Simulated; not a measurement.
# The self-interstitial B_i (6-fold void) in B (R-3m) at charge +2

How does the lattice of B (R-3m) respond to B_i (6-fold void) at charge +2, and which states lie at the filling edge? The model is a cell of 96 host atoms with 1 B put in.

Calculated with an electronic-structure code; plane-wave PAW DFT, PBEsol, HSE06 and PBE0; relaxation and single points of a defect supercell at fixed charge in a uniform background.

Most raw output is cut from this account.

In doubt: a hybrid run on one k-point (step 3), which bears on gaps, levels and energies.

**1. The starting structure**

The cell holds 97 atoms: 97 B. Cell: a = 10.057 Å, b = 10.057 Å, c = 10.057 Å, α = 58.0°, β = 58.0°, γ = 58.0°. It derives from B (space group R-3m). Nearest the centre at fractional (0.250, 0.250, 0.250): B97 at 0.00 Å, B7 at 2.12 Å, B9 at 2.12 Å, B10 at 2.12 Å, B12 at 2.12 Å, B11 at 2.12 Å, B8 at 2.12 Å, B15 at 2.58 Å. The cell carries charge +2.

The host's dielectric constants go in as inputs: (10.40, 10.40, 7.74) for the electrons alone, (10.58, 10.58, 7.78) with the ions, from a response run on this crystal (DFPT, PBEsol) at that run's own cell.

The cell's shortest repeat is 9.8 Å.

The run is spin-polarised, with the moment locked to 1 μB.

**2. Relaxation, PBEsol**

Random displacements of about 0.05 Å break the site symmetry at the start, so that the relaxation can reach a distorted minimum if there is one. Forces are taken at one point at (¼, ¼, ¼). The cell holds 2 electrons fewer than the neutral one, with a uniform background that keeps it neutral on the whole. The electron count is odd, so at least one spin is unpaired; this run locks the moment at 1 μB.

File qp2_M1.relax/input.yaml:

```yaml
crystal:
  lattice:
    - [2.43814393, 1.40766305, 4.16643309]
    - [-2.43814393, 1.40766305, 4.16643309]
    - [0.0, -2.8153261, 4.16643309]
  atoms:
    - { symbol: B, position: [0.010617, 0.653823, 0.010617] }
    - { symbol: B, position: [0.010617, 0.010617, 0.653823] }
    - { symbol: B, position: [0.653823, 0.010617, 0.010617] }
    - { symbol: B, position: [0.346177, 0.989383, 0.989383] }
    - { symbol: B, position: [0.989383, 0.346177, 0.989383] }
    - { symbol: B, position: [0.989383, 0.989383, 0.346177] }
    - { symbol: B, position: [0.221588, 0.629808, 0.221588] }
    - { symbol: B, position: [0.221588, 0.221588, 0.629808] }
    - { symbol: B, position: [0.629808, 0.221588, 0.221588] }
    - { symbol: B, position: [0.370192, 0.778412, 0.778412] }
    - { symbol: B, position: [0.778412, 0.370192, 0.778412] }
    - { symbol: B, position: [0.778412, 0.778412, 0.370192] }
  supercell: [2, 2, 2]
  defects: [{ interstitial: { symbol: B, position: [0.25, 0.25, 0.25] } }]
total_charge: 2
basis:
  ecutwfc: 420
  xc_grid: 2
hamiltonian:
  xc: pbesol
  pseudopotentials: { kind: paw, paw: { folder: soft_1 }, xc_functional: pbe }
kpoints:
  mp_grid: { grid: [1, 1, 1], shift: [0.25, 0.25, 0.25] }
magnetization:
  spin_polarized: true
  initial_magnetization: 1
  spin_locking: { lock_magnetization: hard }
scf:
  occupations: { method: fixed }
  max_iter: 80
output:
  forces: true
  charged_corrections:
    epsilon: [10.4, 10.4, 7.74]
    static_epsilon: [10.58, 10.58, 7.78]
    defect_position: [0.25, 0.25, 0.25]
relax:
  f_tol: 0.02
  max_steps: 60
  random_displacement: { amplitude: 0.05, seed: 8761 }
checkpoint:
  write: "../qp2_M1.relax.run"
  compress: false
  write_wavefunctions: true
  write_every: 100000
```

Started as:

```sh
$ dft run input.yaml --threads 8 --pin off --max-ram 18841MiB --backend cpu --events-out ev --progress --plain --runs-dir out
```

It took 93 s on 8 threads of Arm Neoverse V2, shared host; peak memory 2.1 GiB.

Relaxation path:

| step | energy less that of the first step (eV) | largest force component (eV/Å) |
| --- | --- | --- |
| 1 | 0.0000 | 2.2071 |
| 2 | -1.9075 | 1.0644 |
| 3 | -2.8013 | 0.4340 |
| 4 | -2.9523 | 0.8897 |
| 5 | -3.1845 | 1.3126 |
| 6 | -3.6277 | 2.2650 |
| 7 | -4.2259 | 1.6408 |
| 8 | -4.6438 | 0.8534 |
| 9 | -4.8913 | 0.3170 |
| 10 | -4.9143 | 0.5508 |
| 11 | -4.9080 | 0.5067 |
| 12 | -4.9348 | 0.0423 |
| 13 | -4.9355 | 0.0261 |
| 14 | -4.9358 | 0.0196 |

Relaxation step 11 was tried and not accepted.

The atoms that moved most (Å, from the sites as typed, ahead of the random displacement):

| atom | dx | dy | dz | length |
| --- | --- | --- | --- | --- |
| B97 | 0.000 | 1.312 | -0.210 | 1.329 |
| B12 | 0.000 | -0.063 | -0.079 | 0.101 |
| B49 | 0.039 | 0.082 | 0.030 | 0.095 |
| B27 | -0.039 | 0.082 | 0.030 | 0.095 |
| B8 | 0.000 | -0.073 | -0.032 | 0.080 |
| B86 | 0.000 | 0.066 | 0.034 | 0.074 |
| B22 | 0.000 | 0.003 | -0.051 | 0.052 |
| B23 | 0.000 | 0.003 | -0.051 | 0.051 |

The largest force component ends at 0.0196 eV/Å, within the tolerance of 0.02 eV/Å. The energy fell by 4.94 eV, counted from the randomly displaced start.

Neighbours of B97 at the end:

| atom | distance (Å) |
| --- | --- |
| B49 | 1.713 |
| B27 | 1.713 |
| B17 | 1.757 |
| B16 | 1.758 |
| B12 | 1.923 |
| B7 | 1.993 |
| B9 | 1.993 |
| B23 | 2.612 |
| B22 | 2.613 |

Among the atoms that came to bonding distance: B16–B97 1.76 Å (from 2.58); B17–B97 1.76 Å (from 2.58); B97–B27 1.71 Å (from 2.58).

**3. Geometry, HSE06**

A change of functional changes the forces, most of all where a carrier localises, so the structure is relaxed again under HSE06.

File qp2_M1.hrelax/input.yaml:

```yaml
crystal:
  checkpoint: "../qp2_M1.relax.run"
  host: checkpoint
total_charge: 2
basis:
  ecutwfc: 420
  xc_grid: 2
hamiltonian:
  xc: hse06
  pseudopotentials: { kind: paw, paw: { folder: soft_1 } }
kpoints:
  mp_grid: { grid: [1, 1, 1], shift: [0.25, 0.25, 0.25] }
magnetization:
  spin_polarized: true
  initial_magnetization: 1
  spin_locking: { lock_magnetization: hard }
scf:
  occupations: { method: fixed }
  max_iter: 80
output:
  forces: true
  charged_corrections:
    epsilon: [10.4, 10.4, 7.74]
    static_epsilon: [10.58, 10.58, 7.78]
    defect_position: [0.25, 0.25, 0.25]
relax:
  f_tol: 0.03
  max_steps: 40
  escape_saddle: false
checkpoint:
  read: "../qp2_M1.relax.run"
  write: "../qp2_M1.hrelax.run"
  compress: false
  write_wavefunctions: true
  write_every: 100000
```

Run time: 6.1 min. Hardware: 8 threads; peak memory 3.4 GiB; 46 min of CPU time.

The steps of the relaxation:

| step | energy less that of the first step (eV) | largest force component (eV/Å) |
| --- | --- | --- |
| 1 | 0.0000 | 0.1877 |
| 2 | -0.0211 | 0.0876 |
| 3 | -0.0272 | 0.0283 |

The atoms that moved most (Å):

| atom | dx | dy | dz | length |
| --- | --- | --- | --- | --- |
| B12 | 0.000 | 0.004 | 0.011 | 0.012 |
| B9 | 0.003 | 0.005 | -0.006 | 0.008 |
| B7 | -0.003 | 0.005 | -0.006 | 0.008 |
| B6 | 0.000 | 0.003 | 0.007 | 0.008 |
| B24 | 0.000 | 0.008 | 0.002 | 0.008 |
| B92 | 0.000 | -0.006 | -0.003 | 0.007 |
| B95 | 0.006 | -0.002 | 0.002 | 0.006 |
| B94 | -0.005 | -0.003 | 0.002 | 0.006 |

The largest force component ends at 0.0283 eV/Å, within the tolerance of 0.03 eV/Å. The energy fell by 0.03 eV.

Neighbours of B97 at the end:

| atom | distance (Å) |
| --- | --- |
| B27 | 1.707 |
| B49 | 1.707 |
| B17 | 1.756 |
| B16 | 1.756 |
| B12 | 1.933 |
| B7 | 2.000 |
| B9 | 2.000 |
| B23 | 2.613 |
| B22 | 2.613 |

**4. Single point**

This run also reports how far each state near the gap is spread, and the spin density at the nuclei.

File qp2_M1.hyb/input.yaml:

```yaml
crystal:
  checkpoint: "../qp2_M1.hrelax.run"
  host: checkpoint
total_charge: 2
basis:
  ecutwfc: 420
  xc_grid: 2
hamiltonian:
  xc: hse06
  pseudopotentials: { kind: paw, paw: { folder: soft_1 } }
kpoints:
  mp_grid: { grid: [1, 1, 1], shift: [0.25, 0.25, 0.25] }
magnetization:
  spin_polarized: true
  initial_magnetization: 1
  spin_locking: { lock_magnetization: hard }
scf:
  occupations: { method: fixed }
  max_iter: 80
output:
  forces: true
  charged_corrections:
    epsilon: [10.4, 10.4, 7.74]
    static_epsilon: [10.58, 10.58, 7.78]
    defect_position: [0.25, 0.25, 0.25]
  eigenvalues: true
  eigenstates: { localisation: true }
  populations: true
  efg: {}
  write_density: true
  write_potential: true
  volumetric_format: npy
checkpoint:
  read: "../qp2_M1.hrelax.run"
  write: "../qp2_M1.hyb.run"
  compress: false
  write_wavefunctions: false
  write_every: 100000
```

Elapsed: 0.3 s, on 8 threads; peak memory 0.11 GiB.

The program refused the input before any cycle.

The program's message: “Error: inconsistent input (output.charged_corrections.static_epsilon): in a host of one element the moves of its sublattices along the charge's field cancel in the sum by which one of two constants is …”

**5. Single point on the relaxed structure, PBE0**

PBE0 on the same structure is run to see how far the result rests on the functional; the sampling changes too, to a 2×2×2 shifted mesh, so differences hold both changes.

The sampling is now a 2×2×2 shifted mesh.

File qp2_M1.hyb2/input.yaml:

```yaml
crystal:
  checkpoint: "../qp2_M1.hrelax.run"
  host: checkpoint
total_charge: 2
basis:
  ecutwfc: 420
  xc_grid: 2
hamiltonian:
  xc: pbe0
  pseudopotentials: { kind: paw, paw: { folder: soft_1 } }
kpoints:
  mp_grid: { grid: [2, 2, 2], shift: [0.5, 0.5, 0.5] }
magnetization:
  spin_polarized: true
  initial_magnetization: 1
  spin_locking: { lock_magnetization: hard }
scf:
  occupations: { method: fixed }
  max_iter: 80
output:
  forces: true
  charged_corrections:
    epsilon: [10.4, 10.4, 7.74]
    static_epsilon: [10.58, 10.58, 7.78]
    defect_position: [0.25, 0.25, 0.25]
  eigenvalues: true
checkpoint:
  read: "../qp2_M1.hrelax.run"
  write: "../qp2_M1.hyb2.run"
  compress: false
  write_wavefunctions: false
  write_every: 100000
```

Elapsed: 0.25 s, on 8 threads; peak memory 0.1 GiB.

The input was rejected at the start.

The program's message: “Error: inconsistent input (output.charged_corrections.static_epsilon): in a host of one element the moves of its sublattices along the charge's field cancel in the sum by which one of two constants is …”

**6. Summary of results**

```json
{"charge": "+2", "total moment": "1.00 μB, locked in the input", "energy gained in the first finished relaxation of this state as set up": "4.94 eV, from the start as set up", "largest displacement from the places given at the start (HSE06)": "1.35 Å, counted against the far atoms", "neighbours of B97 (HSE06)": "B 1.71, B 1.71, B 1.76, B 1.76, B 1.93, B 2.00, B 2.00 Å"}
```

At charge +2 the cell relaxes by 4.94 eV from its start (a figure that depends in part on that start) in its first finished relaxation; after the last one (HSE06) atoms stand up to 1.35 Å from the places given at the start. The energy fell by 4.936 eV from the randomly displaced start; against the sites as typed, B97 ends farthest off, by 1.33 Å. B97 ends 1.33 Å from where it was put, so the defect's name tells the start alone. Under HSE06, first to last step the energy falls by 0.027 eV; the largest move, 0.012 Å, is that of B12. The character of the states at the filling edge was not obtained, because no run with that analysis finished for this charge. Limits: one k-point off the zone centre stands for the whole zone.

[Logs are printed without paths, hosts, clocks, repeated set-up lines and the standing remarks that a program may print on its own settings, such as how far it seeks lower states.]

[Hosts, paths, dates, database ids (printed as entryN), source tags and the programs' standing remarks are cut or masked in the printed files.]

[A defect's name tells the site on which it was built; relaxed atoms can leave that site.]

[For some hosts the program warned that the k-mesh of the response run may be too coarse for force constants and the static dielectric constant; such warnings are not shown here.]
